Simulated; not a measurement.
# Angle-resolved view of bilayer PtTeSe, part 4 of 4

Aim: the bands that angle-resolved photoemission would see on bilayer PtTeSe, and the vacuum level.

DFT, PBEsol, plane-wave PAW, default files, scalar-relativistic (the session's first sound run).

So far, work function, upper face (eV): step 2 (relaxation) 4.15; step 3 (bands by layer) 4.15.

### 4. With spin–orbit coupling

This step: DFT, PBEsol, plane-wave PAW, default files, with spin-orbit coupling.

Spin–orbit coupling splits and shifts levels of heavy atoms, so the bands are solved again with spinors.

input.yaml reads:

```yaml
crystal:
  lattice:
    - [3.8332115404, 3.0e-10, 0.0]
    - [-1.9166057704, 3.3196585719, 0.0]
    - [0.0, 0.0, 23.0014196453]
  atoms:
    - { symbol: Te, position: [0.0, 0.0, 0.6647695567] }
    - { symbol: Pt, position: [0.3333333333, 0.6666666667, 0.6022011741] }
    - { symbol: Se, position: [0.6666666667, 0.3333333333, 0.5483229638] }
    - { symbol: Te, position: [0.0, 0.0, 0.4514431798] }
    - { symbol: Pt, position: [0.3333333333, 0.6666666667, 0.3918088422] }
    - { symbol: Se, position: [0.6666666667, 0.3333333333, 0.3362185714] }
kpoints:
  mp_grid: { grid: [12, 12, 1] }
  band_path:
    path:
      - [0.3333333333333, 0.3333333333333, 0.0]
      - [0.0, 0.0, 0.0]
      - [0.5, 0.0, 0.0]
      - [0.3333333333333, 0.3333333333333, 0.0]
    npoints: 20
scf:
  occupations: { method: fermi_dirac, width: 0.05 }
  n_extra_bands: 18
hamiltonian:
  xc: pbesol
  pseudopotentials: { kind: paw_fr }
output:
  forces: true
  write_potential: true
  volumetric_format: []
  fatbands: true
efield:
  axis: 3
  dipole_correction: true
magnetization:
  noncollinear: true
  spin_orbit: true
```

Run with:

```bash
> dft run input.yaml --threads 4 --pin off --max-ram 8192MiB --backend cpu --events-out ev --progress --plain --runs-dir out
```

Numbers of over 12 decimals in the logs are rounded to 6 here.

Output:

```text
[...]
non-collinear run that drives no moment, with spin-orbit: no starting moment large enough to seed its density (crystal.atoms[].spin), no starting occupations that ask for one, no magnetisation constraint and no magnetic field, so the semilocal B_xc is pinned to zero
Crystal: 6 atoms, lattice volume = 292.692 Å³
Basis set: ecut = 420 eV, 5693 PW (Γ), exchange–correlation on 54×54×320 points (8 copies of the dense FFT grid, shifted against one another)
Bands: 118, of which v1, the nominal top of the filled ones, is band 100 counted from 1 (99 counted from 0)
Symmetry: 6 space group operations + 6 with time reversal
[...]
k-points: 19 of 144 (time reversal used)
Projection manifold: j_resolved (fully-relativistic pseudo-atomic orbitals)
[...]
SCF iter   1: F=—  HF=-49495.941155 eV  |F-HF|=—  |Δ(HF+E_count)|=         —  Δρ=4.70e-2  dr2=7.18e0  dr2_m=0.00e0 (ungated)  ethr=3.10e-3  |M|=0.00e0 ∫|m|=0.00e0 μB  |m|>n=0.0e0 m-floor=0.0e0 τ_xc=0.0e0  β_m=1.00  p=0.000 e·Å  D=9.40e-7 V/Å  ΔV_dip=-0.00 eV  dr2_dipole=5.22e-1  V_vac-E_F(+/−)=4.44/4.44 eV  ⟨swp⟩=10.8  Hψ=12041  notcnv=0  defer=49
[...]
spin=Noncollinear: LDOS preconditioning applied to the charge; magnetization (m_x, m_y, m_z) channels mix plain (no charge-response kernel on spin).
SCF iter   2: F=—  HF=-49499.288037 eV  |F-HF|=—  |Δ(HF+E_count)|=    3.35e0  Δρ=6.69e-2  dr2=3.61e1  dr2_m=0.00e0 (ungated)  ethr=3.10e-3  |M|=0.00e0 ∫|m|=0.00e0 μB  |m|>n=0.0e0 m-floor=0.0e0 τ_xc=0.0e0  β_m=0.52  p=0.243 e·Å  D=1.50e-1 V/Å  ΔV_dip=-3.46 eV  dr2_dipole=8.94e0  V_vac-E_F(+/−)=3.80/7.25 eV  ⟨swp⟩=4.0  Hψ=5647  notcnv=0  defer=162  recentre
[...]
SCF iter  11: F=-49494.602042 eV  HF=-49494.602042 eV  |F-HF|=8.73e-9  |Δ(HF+E_count)|=   1.12e-7  Δρ=1.37e-6  dr2=1.84e-8  dr2_m=0.00e0 (ungated)  ethr=1.00e-10  |M|=0.00e0 ∫|m|=0.00e0 μB  |m|>n=0.0e0 m-floor=0.0e0 τ_xc=0.0e0  p=0.065 e·Å  D=4.01e-2 V/Å  ΔV_dip=-0.92 eV  dr2_dipole=6.44e-9  V_vac-E_F(+/−)=4.13/5.05 eV  ⟨swp⟩=12.3  Hψ=14990  notcnv=0
SCF 1 converged in 11 iterations: F = -49494.602042 eV  dr2 = 1.84e-8
[...]
SCF converged after 11 iterations
Magnetization: |M| = 0.0000 μB,  M = (+0.0000, +0.0000, +0.0000) μB
Absolute magnetization: 0.0000 μB (∫|m|)
  site 0: m = (+0.0000, +0.0000, +0.0000) μB, |m| = 0.0000 μB  (R = 1.09 Å)
  site 1: m = (+0.0000, +0.0000, +0.0000) μB, |m| = 0.0000 μB  (R = 1.05 Å)
  site 2: m = (+0.0000, +0.0000, +0.0000) μB, |m| = 0.0000 μB  (R = 1.05 Å)
  site 3: m = (+0.0000, +0.0000, +0.0000) μB, |m| = 0.0000 μB  (R = 1.07 Å)
  site 4: m = (+0.0000, +0.0000, +0.0000) μB, |m| = 0.0000 μB  (R = 1.05 Å)
  site 5: m = (+0.0000, +0.0000, +0.0000) μB, |m| = 0.0000 μB  (R = 1.05 Å)
Free energy (F): -49494.602042 eV
[...]
Internal energy: -49494.591454 eV  (E = F + TS)
E sigma→0 (E₀):  -49494.596748 eV
Entropy (-TS):   -0.010588 eV (-1.765 meV/atom)
Fermi energy:    3.672292 eV
Dipole field:    D = 0.040169 V/Å  (p = 0.064974 e·Å, saw-weighted, corrected)
Work function:   Φ+ = 4.1246 eV   Φ− = 5.0486 eV
[...]
--- Forces (eV/Å), atoms counted from 1 ---
  atom   1  Te     0.00000000    -0.00000000     0.15128130
  atom   2  Pt    -0.00000000     0.00000000     0.07216662
  atom   3  Se    -0.00000000     0.00000000     0.06010272
  atom   4  Te     0.00000000     0.00000000    -0.04033837
  atom   5  Pt    -0.00000000     0.00000000    -0.15677060
  atom   6  Se    -0.00000000     0.00000000    -0.08644799
  max |Σ_I F_I| component: 6.32e-6 eV/Å
--- Band table (eV; the first three rows and the last of 19) ---
  k-point 0: bands = [... 96 lower, 3.3348, 3.3348, 3.8465, 3.8465, 5.1726, 5.1726, 5.3556, 5.3556, ... 14 higher]
  k-point 1: bands = [... 96 lower, 3.1818, 3.1941, 3.9636, 4.0779, 4.8051, 4.8630, 5.1042, 5.1334, ... 14 higher]
  k-point 2: bands = [... 96 lower, 2.9192, 2.9869, 3.3252, 3.4174, 4.4564, 4.5189, 4.8370, 4.8500, ... 14 higher]
  k-point 18: bands = [... 96 lower, 1.7187, 1.7747, 1.8775, 2.0432, 3.4442, 3.4582, 4.3284, 4.3955, ... 14 higher]
```

Run time: 4.9 min. Hardware: 4 threads of Arm Neoverse V2, shared host; peak memory 3.2 GiB.

Numbers from this step:

- free energy: -49494.6020 eV
- energy at zero smearing: -49494.5967 eV
- smearing term TS: 0.01059 eV
- Fermi energy: 3.672 eV
- work function, upper face: 4.126 eV
- work function, lower face: 5.048 eV

Electronic bands along the path, in eV, zero at the Fermi level; # counts the bands kept:

```
  point    #19    #20    #21    #22    #23    #24   #25   #26
      K  -1.95  -1.90  -1.79  -1.63  -0.23  -0.21  0.66  0.72
halfway  -1.33  -1.08  -0.70  -0.63   0.42   0.50  0.72  0.76
      Γ  -0.34  -0.34   0.17   0.17   1.50   1.50  1.68  1.68
halfway  -1.16  -1.04  -0.54  -0.48   0.16   0.17  1.02  1.06
      M  -2.51  -2.51  -1.46  -1.46   0.84   0.84  1.06  1.06
halfway  -1.93  -1.76  -1.55  -1.49   0.42   0.45  0.74  0.82
      K  -1.95  -1.90  -1.79  -1.63  -0.23  -0.21  0.66  0.72
```

Of the projections kept (layer 1, layer 2, layer 3, remaining atoms, not projected), the largest for each band there; the rest of the weight can lie on other orbitals:

```csv
point,#19,#20,#21,#22,#23,#24,#25,#26
K,remaining atoms 0.57,remaining atoms 0.59,remaining atoms 0.81,remaining atoms 0.78,layer 2 0.34,layer 1 0.32,remaining atoms 0.61,remaining atoms 0.64
Γ,remaining atoms 0.81,remaining atoms 0.81,remaining atoms 0.53,remaining atoms 0.53,layer 1 0.36,layer 1 0.36,layer 1 0.44,layer 1 0.44
M,remaining atoms 0.81,remaining atoms 0.81,remaining atoms 0.59,remaining atoms 0.59,remaining atoms 0.29,remaining atoms 0.29,remaining atoms 0.35,remaining atoms 0.35
K,remaining atoms 0.57,remaining atoms 0.59,remaining atoms 0.81,remaining atoms 0.78,layer 2 0.34,layer 1 0.32,remaining atoms 0.61,remaining atoms 0.64
```

The two runs compared:

```csv
quantity,this run,base run,difference
"work function, upper face (eV)",4.1256,4.1457,-0.0201
"work function, lower face (eV)",5.0475,5.0734,-0.0259
```

Of the bands kept, 4 cross the Fermi level on this path (spinor bands, one electron each).

### 5. Spin texture

With spinors each state has a spin direction, which spin-resolved photoemission measures; a small grid round the zone centre shows its winding.

Edit input.yaml of step 4 so:

```diff
@@ -16,7 +16,12 @@
     path:
-      - [0.3333333333333, 0.3333333333333, 0.0]
-      - [0.0, 0.0, 0.0]
-      - [0.5, 0.0, 0.0]
-      - [0.3333333333333, 0.3333333333333, 0.0]
-    npoints: 20
+      - [-0.1525186, -0.0558257, 0.0]
+      - [-0.114389, -0.0748905, 0.0]
+      - [-0.0762593, -0.0939554, 0.0]
+      - [-0.0381297, -0.1130202, 0.0]
+      - [0.0, -0.132085, 0.0]
+      - [0.0381297, -0.1511498, 0.0]
+      # [... 73 more points ...]
+      - [0.114389, 0.0748905, 0.0]
+      - [0.1525186, 0.0558257, 0.0]
+    npoints: 1
 scf:
```

Output:

```text
[...]
Crystal: 6 atoms, lattice volume = 292.692 Å³
Basis set: ecut = 420 eV, 5693 PW (Γ), exchange–correlation on 54×54×320 points (8 copies of the dense FFT grid, shifted against one another)
Bands: 118, of which v1, the nominal top of the filled ones, is band 100 counted from 1 (99 counted from 0)
Symmetry: 6 space group operations + 6 with time reversal
[...]
k-points: 19 of 144 (time reversal used)
Projection manifold: j_resolved (fully-relativistic pseudo-atomic orbitals)
[...]
SCF iter   1: F=—  HF=-49495.941155 eV  |F-HF|=—  |Δ(HF+E_count)|=         —  Δρ=4.70e-2  dr2=7.18e0  dr2_m=0.00e0 (ungated)  ethr=3.10e-3  |M|=0.00e0 ∫|m|=0.00e0 μB  |m|>n=0.0e0 m-floor=0.0e0 τ_xc=0.0e0  β_m=1.00  p=0.000 e·Å  D=9.40e-7 V/Å  ΔV_dip=-0.00 eV  dr2_dipole=5.22e-1  V_vac-E_F(+/−)=4.44/4.44 eV  ⟨swp⟩=10.8  Hψ=12041  notcnv=0  defer=49
[...]
SCF iter  11: F=-49494.602042 eV  HF=-49494.602042 eV  |F-HF|=8.73e-9  |Δ(HF+E_count)|=   1.12e-7  Δρ=1.37e-6  dr2=1.84e-8  dr2_m=0.00e0 (ungated)  ethr=1.00e-10  |M|=0.00e0 ∫|m|=0.00e0 μB  |m|>n=0.0e0 m-floor=0.0e0 τ_xc=0.0e0  p=0.065 e·Å  D=4.01e-2 V/Å  ΔV_dip=-0.92 eV  dr2_dipole=6.44e-9  V_vac-E_F(+/−)=4.13/5.05 eV  ⟨swp⟩=12.3  Hψ=14990  notcnv=0
SCF 1 converged in 11 iterations: F = -49494.602042 eV  dr2 = 1.84e-8
[...]
SCF converged after 11 iterations
Magnetization: |M| = 0.0000 μB,  M = (+0.0000, +0.0000, +0.0000) μB
Absolute magnetization: 0.0000 μB (∫|m|)
  site 0: m = (+0.0000, +0.0000, +0.0000) μB, |m| = 0.0000 μB  (R = 1.09 Å)
  site 1: m = (+0.0000, +0.0000, +0.0000) μB, |m| = 0.0000 μB  (R = 1.05 Å)
  site 2: m = (+0.0000, +0.0000, +0.0000) μB, |m| = 0.0000 μB  (R = 1.05 Å)
  site 3: m = (+0.0000, +0.0000, +0.0000) μB, |m| = 0.0000 μB  (R = 1.07 Å)
  site 4: m = (+0.0000, +0.0000, +0.0000) μB, |m| = 0.0000 μB  (R = 1.05 Å)
  site 5: m = (+0.0000, +0.0000, +0.0000) μB, |m| = 0.0000 μB  (R = 1.05 Å)
Free energy (F): -49494.602042 eV
[...]
Internal energy: -49494.591454 eV  (E = F + TS)
E sigma→0 (E₀):  -49494.596748 eV
Entropy (-TS):   -0.010588 eV (-1.765 meV/atom)
Fermi energy:    3.672292 eV
Dipole field:    D = 0.040169 V/Å  (p = 0.064974 e·Å, saw-weighted, corrected)
Work function:   Φ+ = 4.1246 eV   Φ− = 5.0486 eV
[...]
--- Forces (eV/Å), atoms counted from 1 ---
  atom   1  Te     0.00000000    -0.00000000     0.15128130
  atom   2  Pt    -0.00000000     0.00000000     0.07216662
  atom   3  Se    -0.00000000     0.00000000     0.06010272
  atom   4  Te     0.00000000     0.00000000    -0.04033837
  atom   5  Pt    -0.00000000     0.00000000    -0.15677060
  atom   6  Se    -0.00000000     0.00000000    -0.08644799
  max |Σ_I F_I| component: 6.32e-6 eV/Å
--- Band table (eV; the first three rows and the last of 19) ---
  k-point 0: bands = [... 96 lower, 3.3348, 3.3348, 3.8465, 3.8465, 5.1726, 5.1726, 5.3556, 5.3556, ... 14 higher]
  k-point 1: bands = [... 96 lower, 3.1818, 3.1941, 3.9636, 4.0779, 4.8051, 4.8630, 5.1042, 5.1334, ... 14 higher]
  k-point 2: bands = [... 96 lower, 2.9192, 2.9869, 3.3252, 3.4174, 4.4564, 4.5189, 4.8370, 4.8500, ... 14 higher]
  k-point 18: bands = [... 96 lower, 1.7187, 1.7747, 1.8775, 2.0432, 3.4442, 3.4582, 4.3284, 4.3955, ... 14 higher]
```

It took 6.2 min on 4 threads; peak memory 3.7 GiB; 25 min of CPU time.

Band 100 along the map's middle row and column:

```csv
kx (1/Å),ky (1/Å),E (eV),<σx>,<σy>,<σz>
0.00,-0.25,0.10,-0.86,0.00,0.00
0.00,-0.19,0.37,-0.91,0.00,0.00
0.00,-0.12,0.38,-0.92,0.00,0.00
0.00,-0.06,0.25,-0.91,0.00,0.00
-0.25,0.00,0.27,0.00,0.67,0.67
-0.19,0.00,0.41,0.00,0.77,0.53
-0.12,0.00,0.38,0.00,0.87,0.30
-0.06,0.00,0.25,0.00,0.91,0.09
0.00,0.00,0.17,0.86,-0.14,0.25
0.06,0.00,0.25,0.00,-0.91,-0.09
0.12,0.00,0.38,0.00,-0.87,-0.30
0.19,0.00,0.41,0.00,-0.77,-0.53
0.25,0.00,0.27,0.00,-0.67,-0.67
0.00,0.06,0.25,0.91,0.00,0.00
0.00,0.12,0.38,0.92,0.00,0.00
0.00,0.19,0.37,0.91,0.00,0.00
0.00,0.25,0.10,0.86,0.00,0.00
```

Over the map, band 100 has a mean tangential spin of -0.79, a mean radial spin of +0.00 and a mean |σz| of 0.35, a Rashba-like winding. Bands are counted by energy, so a crossing mixes characters, and in degenerate pairs only the sum is defined.

### 6. Outcome

```yaml
work_function: 4.15 eV (other face 5.07 eV)
```

In words: The Fermi level of bilayer PtTeSe lies 4.15 eV (other face 5.07 eV) below the vacuum. At 21.2 eV the valence spectrum has its highest listed peaks within 10.8 eV at 1.8 eV (mixed, Te 5p leading), 2.6 eV (mixed, Pt 5d leading), 3.4 eV (Pt 5d), 4.3 eV (Pt 5d) and 5.7 eV (mixed, Pt 5d leading). At 1486.7 eV the valence spectrum has its highest listed peaks within 13 eV at 1.8 eV (Pt 5d), 3.4 eV (Pt 5d), 4.2 eV (Pt 5d) and 5.7 eV (Pt 5d). The shell named is the one with most of the intensity, cross sections included, not always the one with most states there. In the main run, from 1486.7 eV towards hard X-rays the Te 5s share grows by 9 points, as its cross section falls more slowly with photon energy than those of the shells it gains on. With spin-orbit coupling on, the work function moves from 4.15 to 4.13 eV. The structure comes from a computed Materials Project entry, not from a measurement. Small or evenly spaced maxima in the DOS and spectra can be ripples of the k-mesh.

[Logs are printed without paths, hosts, clocks, repeated set-up lines and the standing remarks that a program may print on its own settings, such as how far it seeks lower states.]

[Hosts, paths, dates, database ids (printed as entryN), source tags and the programs' standing remarks are cut or masked in the printed files.]

[Maps of the electrostatic potential energy from the program leave out the sawtooth potential of an applied field or a dipole correction, so their vacuum need not be flat; work functions include it.]
